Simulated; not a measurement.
# V_F (site 2) (+1) in a 32-atom cell of YF3 (Pnma), part 2 of 2

One charge state (+1) of a vacancy in YF3 (Pnma), run in a cell of 32 host atoms with 1 F taken out.

Plane-wave PAW DFT, PBEsol; relaxation and single points of a defect supercell at fixed charge in a uniform background.

So far: The structure; Geometry, PBEsol.

## (3) Single point

Level of this step: plane-wave PAW DFT, PBEsol; single point of a charged defect supercell on the structure relaxed with PBEsol; PAW set soft_1.

The relaxed structure is kept and the sampling changed to a 2×2×2 shifted mesh. This run also reports how far each state near the gap is spread.

The sampling is now a 2×2×2 shifted mesh.

Contents of qp1.point/input.yaml:

```yaml
crystal:
  checkpoint: "../qp1.relax.run"
  host: checkpoint
total_charge: 1
basis:
  ecutwfc: 420
  xc_grid: 2
hamiltonian:
  xc: pbesol
  pseudopotentials: { kind: paw, paw: { folder: soft_1 }, xc_functional: pbe }
kpoints:
  mp_grid: { grid: [2, 2, 2], shift: [0.5, 0.5, 0.5] }
scf:
  occupations: { method: fermi_dirac, width: 0.01 }
  max_iter: 60
output:
  forces: true
  eigenvalues: true
  charged_corrections:
    epsilon: [2.82, 2.74, 2.68]
    static_epsilon: [10.04, 9.92, 15.72]
    defect_position: [0.361971, 0.260056, 0.574888]
  eigenstates: { localisation: true }
  populations: true
  band_densities: [{ bands: [v1, v1] }, { bands: [c1, c1] }]
  write_density: true
  write_potential: true
  volumetric_format: npy
checkpoint:
  read: "../qp1.relax.run"
  write: "../qp1.point.run"
  compress: false
  write_wavefunctions: false
  write_every: 100000
```

Command:

```console
dft run input.yaml --threads 4 --pin off --max-ram 15073MiB --backend cpu --events-out ev --progress --plain --runs-dir out
```

Numbers of over 12 decimals in the logs are rounded to 6 here.

The program printed:

```text
[...]
crystal.checkpoint: the structure is that of <dir>, a `relax` run, at its step 4: its result, under pbesol at a charge of 1 e; 31 atoms read, 0 with a starting moment; crystal.structure_sha256 for this input is
[...]
Crystal: 31 atoms, lattice volume = 378.365 Å³
Basis set: ecut = 420 eV, 7413 PW (Γ), exchange–correlation on 120×108×128 points (8 copies of the dense FFT grid, shifted against one another)
Bands: 155, of which v1, the nominal top of the filled ones, is band 124 counted from 1 (123 counted from 0)
Symmetry: 1 space group operations
[...]
k-points: 4 of 8 (time reversal used)
[...]
Stability of the state it starts from, as read at its close in the unpolarized treatment: not read negative (Ritz values of 1 − χ₀K, real part plus size of imaginary part, from 1.1 to 1.4, by its mixing steps under no symmetry)
[...]
iter 1 solved again at ethr=1.23e-7 eV; its pass at ethr=3.10e-3 eV (dr2=3.05e-4 eV) is discarded
[...]
SCF iter   6: F=-48844.606781 eV  HF=-48844.606781 eV  |F-HF|=1.38e-8  |Δ(HF+E_count)|=   1.48e-8  Δρ=2.00e-6  dr2=1.42e-8  ethr=4.03e-11  ⟨swp⟩=8.0  Hψ=3402  notcnv=0
SCF 1 converged in 6 iterations: F = -48844.606781 eV  dr2 = 1.42e-8
[...]
SCF converged after 6 iterations
Free energy (F): -48844.606781 eV
[...]
Internal energy: -48844.606781 eV  (E = F + TS)
E sigma→0 (E₀):  -48844.606781 eV
Fermi energy:    8.779855 eV
[...]
--- Forces (eV/Å), atoms counted from 1 ---
  atom   1  Y      0.00251504    -0.01094859     0.01580155
  atom   2  Y      0.00676460    -0.03012468    -0.00120036
  atom   3  Y     -0.02346490     0.01185330    -0.00548452
  [... 1 atom left out ...]
  atom   5  Y      0.00559039    -0.01443586     0.00614038
  [... 7 atoms left out ...]
  atom  13  F      0.00916559     0.00238008     0.00548525
  atom  14  F      0.00539680     0.00315831    -0.00292089
  [... 3 atoms left out ...]
  atom  18  F     -0.00532738     0.00213028     0.00128443
  [... 2 atoms left out ...]
  atom  21  F      0.00788820    -0.00179478     0.00642285
  atom  22  F      0.00042230     0.00317252    -0.01173824
  [... 1 atom left out ...]
  atom  24  F     -0.00243490    -0.02084196    -0.00018691
  [... 5 atoms left out ...]
  atom  30  F     -0.00572864     0.00632336    -0.00046276
  [... 1 atom left out ...]
  max |Σ_I F_I| component: 3.09e-5 eV/Å
[...]
F Makov-Payne    = n/a  (the rows are of the electrons' constant alone; dft place-levels tells what screens the charge)
[...]
--- Band table (eV) ---
[...]
[... further k-points left out ...]
--- Löwdin populations: 31 sites ---
  site symbol       q [e]
     0      Y      9.5790
     1      Y      9.5667
     2      Y      9.5726
  [... 1 atom left out ...]
     4      Y      9.5662
  [... 7 atoms left out ...]
    12      F      7.4310
    13      F      7.4350
  [... 3 atoms left out ...]
    17      F      7.4595
  [... 2 atoms left out ...]
    20      F      7.4469
    21      F      7.4452
  [... 1 atom left out ...]
    23      F      7.4322
  [... 5 atoms left out ...]
    29      F      7.4323
  [... 1 atom left out ...]
  spilling = 0.002685 (of n_electrons = 248.000000)
--- Band densities, each state counted as filled ---
  window                                       electrons  max residual (eV)  cut levels
  bands: [v1, v1]                               2.000000             2.4e-9           0
  bands: [c1, c1]                               2.000000             2.7e-4           0
```

Wall time 12 s (4 threads of Arm Neoverse V1, shared host); peak memory 1.3 GiB; 46 s of CPU time.

The column dr2 measures how far the density is from self-consistency, as an energy; F and HF (Harris–Foulkes) agree once it is small.

Under PBEsol at a 2×2×2 shifted mesh the largest force component on this structure is 0.03 eV/Å.

From eigenstates.tsv, first k-point; energies on the run's zero. The participation number counts the atoms that a state is spread over, of 31; bands count from 0.

```
spin  band  energy (eV)  occupation  participation  largest share on  share
both   118        5.129        2.00            9.2               F21   0.27
both   119        5.191        2.00           15.3               F16   0.14
both   120        5.222        2.00           16.8               F20   0.10
both   121        5.274        2.00           16.7               F17   0.10
both   122        5.314        2.00           13.3               F18   0.11
both   123        5.353        2.00           10.6               F19   0.22
both   124       12.159        0.00           10.8                Y2   0.17
both   125       13.365        0.00           10.0                Y3   0.26
both   126       13.453        0.00           11.4                Y6   0.22
both   127       13.491        0.00           16.0                Y1   0.11
both   128       13.602        0.00           12.5                Y5   0.16
```

Under PBEsol at the first k-point of a 2×2×2 shifted mesh, the highest filled state is spread over 11 of 31 atoms, and the lowest empty one, 6.81 eV above it, is spread over 11 of 31 atoms.

Löwdin populations of the atoms near the centre, and their excess over far atoms of the same element, which can also hold differences between inequivalent host sites (the log counts sites from 0):

```
atom  distance from the centre (Å)  electrons  excess
 F24                          2.17      7.432   0.015
 F18                          2.36      7.459   0.043
  Y2                          2.38      9.567   0.013
 F13                          2.39      7.431   0.014
 F14                          2.40      7.435   0.018
  Y5                          2.41      9.566   0.012
 F30                          2.41      7.432   0.016
  Y3                          2.44      9.573   0.019
```

Smooth density of the highest filled band in the bc plane at fractional x = 0.362, through the centre, with atoms of Y and F within 0.45 Å of it.

Ten steps, logarithmic in the rise over the least value, from '_' (0.00 Å⁻³) to '@' (0.10 Å⁻³), each cell a mean:
```
____..::::..______________........____....
______..__..__________________________....
..........______________________________..
__..____......__________________....______
____..................________....::--....
..________..................__..::++##**--
::..______................____..::==##%%**
==..______________................--++##**
--::..________..____......::::......::====
......__________________..::::::....__..::
......____________..........::::..........
==--::..__________....................::--
##%%++::..__________..::--::..........::==
##@@%%--..__________..::==--::..____....--
==%%@@**::..________..==##%%==..______....
::**%%##==..__........--##@@##--..______..
..::==++==::..__........--****==::________
......::::....__....::....::==--::........
............______....................::::
--::::..__......____........__......::==++
##**++--..........____........______..==##
##@@@@**::........____..::--::..____..::++
--**@@##==..........__..::====::..____..::
..::++++==::........____..::--::..______..
```
Columns run along b (7.7 Å), rows up along c (9.3 Å). Atoms in or near the plane, at fractional coordinates: Y at (0.01, 0.85), F at (0.05, 0.12), F at (0.63, 0.35), F at (0.08, 0.40).

Smooth density of the lowest empty band in the bc plane at fractional x = 0.362, through the centre, with atoms of Y and F within 0.45 Å of it.

Ten steps, logarithmic in the rise over the least value, from '0' (0.00 Å⁻³) to '9' (0.11 Å⁻³), each cell a mean:
```
512100000000111212699
465410000000111112346
788631000110011102577
656531000010012211357
366420000000012210122
589864200000001111020
579987532100000000131
378998764210000000011
368999876421000000000
257899987642000000000
146899998752000000000
125789999852000000001
463579999851210000001
377357999853640001110
366324688752651111112
355111245431113222122
233102344210002322211
111101356531000222111
011000234542000111100
000000012221000122101
421100000110000233312
542100000000010145541
231100000000013136775
411000000000013225898
```
Columns run along b (7.7 Å), rows up along c (9.3 Å). Atoms in or near the plane, at fractional coordinates: Y at (0.01, 0.85), F at (0.05, 0.12), F at (0.63, 0.35), F at (0.08, 0.40).

Electrostatic potential energy in the bc plane at fractional x = 0.362, through the centre, with atoms of Y and F within 0.45 Å of it. With pseudopotentials it is smooth inside the atoms' cores, unlike the true potential.

Values in eV, 13 rows by 16 columns, each cell a mean:
```
-23  -5   8  12  13  11   8   2  -1   3   7   5   9   4 -18 -30
-33 -31  -6   9  12  12   8  -3 -22 -25  -9   6  10   8  -7 -29
-17 -23  -9   6  11  13  12   6  -7 -25 -24  -4   7   6   3  -1
  8   5   5   8  11  13  13  12   9   4  -1   2   7   6  -8   2
 13  12  11  10  11  12  13  13  13  12   9  10  11  12  12  12
 14  13  12  11  11  11  11  12  13  13  13  13  13  13  13  13
 -3   3  11  11  10  10  10  11  11  10  13  13  13  13  13  10
-22 -32 -14   9   8   6   7  10   6 -19 -12   9  12  11  11   9
  7 -10 -14   6   8   4   2   5   9   1 -13   0  12  11   9   9
 10  11  12  13  11   7   3   3   7  11  12  13  13  12  10   9
 -3   8  13  14  13  12  10   9   9  11  12  13  13  13  12   4
-29 -26   4  14  14  14  13  12  12   6   1  10  12  11  11   0
 -2 -12   0  13  13  13  11  10  11   5 -16 -12   8   6   1   2
```
Columns run along b (7.7 Å; values clipped at the 3rd and 97th percentile), rows up along c (9.3 Å). Atoms in or near the plane, at fractional coordinates: Y at (0.01, 0.85), F at (0.05, 0.12), F at (0.63, 0.35), F at (0.08, 0.40).

## (4) Single point

The energy is taken again at a 2×2×2 shifted mesh, on the same structure.

Contents of qp1.s4/input.yaml:

```yaml
crystal:
  checkpoint: "../qp1.relax.run"
  host: checkpoint
total_charge: 1
basis:
  ecutwfc: 420
  xc_grid: 2
hamiltonian:
  xc: pbesol
  pseudopotentials: { kind: paw, paw: { folder: soft_1 }, xc_functional: pbe }
kpoints:
  mp_grid: { grid: [2, 2, 2], shift: [0.5, 0.5, 0.5] }
scf:
  occupations: { method: fermi_dirac, width: 0.01 }
  max_iter: 60
  eigensolver: { kind: davidson }
output:
  forces: true
  eigenvalues: true
  charged_corrections:
    epsilon: [2.82, 2.74, 2.68]
    static_epsilon: [10.04, 9.92, 15.72]
    defect_position: [0.361971, 0.260056, 0.574888]
checkpoint:
  write: "../qp1.s4.run"
  compress: false
  write_wavefunctions: false
  write_every: 100000
```

The program printed:

```text
[...]
Crystal: 31 atoms, lattice volume = 378.365 Å³
Basis set: ecut = 420 eV, 7413 PW (Γ), exchange–correlation on 120×108×128 points (8 copies of the dense FFT grid, shifted against one another)
Bands: 155, of which v1, the nominal top of the filled ones, is band 124 counted from 1 (123 counted from 0)
Symmetry: 1 space group operations
[...]
k-points: 4 of 8 (time reversal used)
[...]
SCF iter   1: F=—  HF=-48854.800940 eV  |F-HF|=—  |Δ(HF+E_count)|=         —  Δρ=9.68e-2  dr2=3.40e1  ethr=1.00e-1  ⟨swp⟩=4.0  Hψ=1824  notcnv=0
[...]
SCF iter   5: F=—  HF=-48844.604808 eV  |F-HF|=—  |Δ(HF+E_count)|=   2.57e-2  Δρ=2.34e-3  dr2=1.31e-2  ethr=3.08e-5  ⟨swp⟩=4.0  Hψ=1444  notcnv=0
[...]
Internal energy: -48844.606781 eV  (E = F + TS)
E sigma→0 (E₀):  -48844.606781 eV
Fermi energy:    8.779759 eV
[...]
--- Forces (eV/Å), atoms counted from 1 ---
  atom   1  Y      0.00251252    -0.01095403     0.01578067
  atom   2  Y      0.00671000    -0.03019281    -0.00110394
  atom   3  Y     -0.02344852     0.01194361    -0.00554244
  [... 1 atom left out ...]
  atom   5  Y      0.00568173    -0.01447275     0.00614451
  [... 7 atoms left out ...]
  atom  13  F      0.00915871     0.00238390     0.00548082
  atom  14  F      0.00539224     0.00316091    -0.00292026
  [... 3 atoms left out ...]
  atom  18  F     -0.00532364     0.00212999     0.00129149
  [... 2 atoms left out ...]
  atom  21  F      0.00788995    -0.00179425     0.00642623
  atom  22  F      0.00041456     0.00317348    -0.01173714
  [... 1 atom left out ...]
  atom  24  F     -0.00242883    -0.02084056    -0.00018817
  [... 5 atoms left out ...]
  atom  30  F     -0.00572521     0.00631934    -0.00046532
  [... 1 atom left out ...]
  max |Σ_I F_I| component: 2.25e-5 eV/Å
[...]
--- Band table (eV) ---
[...]
[... further k-points left out ...]
[key lines of the parts left out:]
SCF converged after 12 iterations
Free energy (F): -48844.606781 eV
```

Elapsed: 23 s, on 4 threads; peak memory 1.5 GiB.

Under PBEsol at a 2×2×2 shifted mesh the largest force component on this structure is 0.03 eV/Å. Filled and empty levels lie 6.76 eV apart.

## (5) Single point

The energy is taken again at a 2×2×2 shifted mesh, on the same structure.

qp1.s5/input.yaml, as its differences from qp1.s4/input.yaml of step 4:

```diff
@@ -15,3 +15,3 @@
   max_iter: 60
-  eigensolver: { kind: davidson }
+  mixing: { algorithm: broyden }
 output:
@@ -24,3 +24,3 @@
 checkpoint:
-  write: "../qp1.s4.run"
+  write: "../qp1.s5.run"
   compress: false
```

The program printed:

```text
[...]
Crystal: 31 atoms, lattice volume = 378.365 Å³
Basis set: ecut = 420 eV, 7413 PW (Γ), exchange–correlation on 120×108×128 points (8 copies of the dense FFT grid, shifted against one another)
Bands: 155, of which v1, the nominal top of the filled ones, is band 124 counted from 1 (123 counted from 0)
Symmetry: 1 space group operations
[...]
k-points: 4 of 8 (time reversal used)
[...]
SCF iter   1: F=—  HF=-48855.335774 eV  |F-HF|=—  |Δ(HF+E_count)|=         —  Δρ=9.85e-2  dr2=3.53e1  ethr=3.10e-3  ⟨swp⟩=6.0  Hψ=2058  notcnv=0  defer=77
[...]
SCF iter  11: F=-48844.606781 eV  HF=-48844.606781 eV  |F-HF|=1.45e-7  |Δ(HF+E_count)|=   4.40e-7  Δρ=5.95e-6  dr2=8.63e-8  ethr=4.03e-11  ⟨swp⟩=15.0  Hψ=2894  notcnv=0
SCF 1 converged in 11 iterations: F = -48844.606781 eV  dr2 = 8.63e-8
[...]
SCF converged after 11 iterations
Stability not checked: this state was not tested for a lower state beside it, because the mixer in use, unlike msr1, does not test its closes by its own steps (another_mixer; see scf.mixing.algorithm and scf.lower_state_search)
Free energy (F): -48844.606781 eV
[...]
Internal energy: -48844.606781 eV  (E = F + TS)
E sigma→0 (E₀):  -48844.606781 eV
Fermi energy:    8.779659 eV
[...]
--- Forces (eV/Å), atoms counted from 1 ---
  atom   1  Y      0.00251338    -0.01095180     0.01577586
  atom   2  Y      0.00665892    -0.03027154    -0.00101574
  atom   3  Y     -0.02343257     0.01204174    -0.00557662
  [... 1 atom left out ...]
  atom   5  Y      0.00575696    -0.01452138     0.00612733
  [... 7 atoms left out ...]
  atom  13  F      0.00915299     0.00238121     0.00548391
  atom  14  F      0.00539520     0.00316815    -0.00291740
  [... 3 atoms left out ...]
  atom  18  F     -0.00531981     0.00212738     0.00129295
  [... 2 atoms left out ...]
  atom  21  F      0.00789226    -0.00179572     0.00643629
  atom  22  F      0.00040946     0.00317263    -0.01173957
  [... 1 atom left out ...]
  atom  24  F     -0.00241977    -0.02083754    -0.00019598
  [... 5 atoms left out ...]
  atom  30  F     -0.00572689     0.00630649    -0.00046751
  [... 1 atom left out ...]
  max |Σ_I F_I| component: 4.30e-5 eV/Å
[...]
--- Band table (eV) ---
[...]
[... further k-points left out ...]
```

It took 14 s on 4 threads; peak memory 1.3 GiB.

Under PBEsol at a 2×2×2 shifted mesh the largest force component on this structure is 0.03 eV/Å. Filled and empty levels lie 6.76 eV apart.

## (6) A series in threads

qp1.s0/input.yaml, as its differences from qp1.s5/input.yaml of step 5:

```diff
@@ -15,3 +15,2 @@
   max_iter: 60
-  mixing: { algorithm: broyden }
 output:
@@ -24,3 +23,3 @@
 checkpoint:
-  write: "../qp1.s5.run"
+  write: "../qp1.s0.run"
   compress: false
```

Single points on the same structure, on Arm Neoverse V1, shared host:

```
setting  threads  energy less the last (eV)  largest force (eV/Å)  SCF cycles  time  peak memory (GiB)
      1        1                     0.0000                 0.035          12  55 s               0.72
      2        2                     0.0000                 0.035          12  28 s               0.92
      4        4                     0.0000                 0.035          12  15 s                1.3
      8        4                     0.0000                 0.035          12  15 s                1.3
```

From the caveats of place-levels on the PBEsol run of this state at a 2×2×2 shifted mesh, each cut to its opening words:

- charge +1: it parts from the run at its places by a charge that spreads by about 1.2 Å along one vector (1.1 Å or more is wide), by its potential at epsilon [2.82, 2.74, [...]
- charge +1: the far atoms show a dipole or second moment of the defect's charge, for which the correction takes or leaves out 0.711 eV: further moments aren't read, and [...]
- charge +1: its displacements don't fall off away from the defect: farther atoms stand 0.07 Å off the host's places

## (7) What came out

```
charge                                                                 : +1
total moment                                                           : none, the run has no spin polarisation
energy gained in the first finished relaxation of this state as set up : 1.70 eV, from the randomly displaced start
largest displacement from the ideal sites                              : 0.32 Å
atoms nearest to the centre                                            : F 2.17, F 2.36, Y 2.38, F 2.39, F 2.40, Y 2.41, F 2.41, Y 2.44 Å
highest filled state at the first k-point                              : spread over 11 of 31 atoms
lowest empty state at the first k-point                                : 6.81 eV above it, spread over 11 of 31 atoms
```

What this shows: At charge +1 the cell relaxes by 1.70 eV from its start (a figure that depends in part on that start) in its first finished relaxation; after the last one (PBEsol) atoms stand up to 0.32 Å from the ideal sites; at the first k-point the highest filled state is spread over 11 of 31 atoms and the lowest empty one lies 6.81 eV above it. place-levels (PBEsol) holds charge +1 at 0 μB, and puts (+1/0) at 5.78 eV above the valence top, with a gap of 7.89 eV. The energy fell by 1.700 eV from the randomly displaced start; against the sites as typed, F24 ends farthest off, by 0.32 Å, once the mean shift is taken out. Against a neutral run at the same places, place-levels reads the difference in charge as wide (1.19 Å where it is widest against the cell, wide from 1.10 Å); the carrier so read can be that of either run. Keep in mind: the images are only 7.7 Å apart; PBEsol makes the gap too small and tends to spread out bound carriers.

[Logs are printed without paths, hosts, clocks, repeated set-up lines and the standing remarks that a program may print on its own settings, such as how far it seeks lower states.]

[Hosts, paths, dates, database ids (printed as entryN), source tags and the programs' standing remarks are cut or masked in the printed files.]

[A defect's name tells the site on which it was built; relaxed atoms can leave that site.]

[For some hosts the program warned that the k-mesh of the response run may be too coarse for force constants and the static dielectric constant; such warnings are not shown here.]
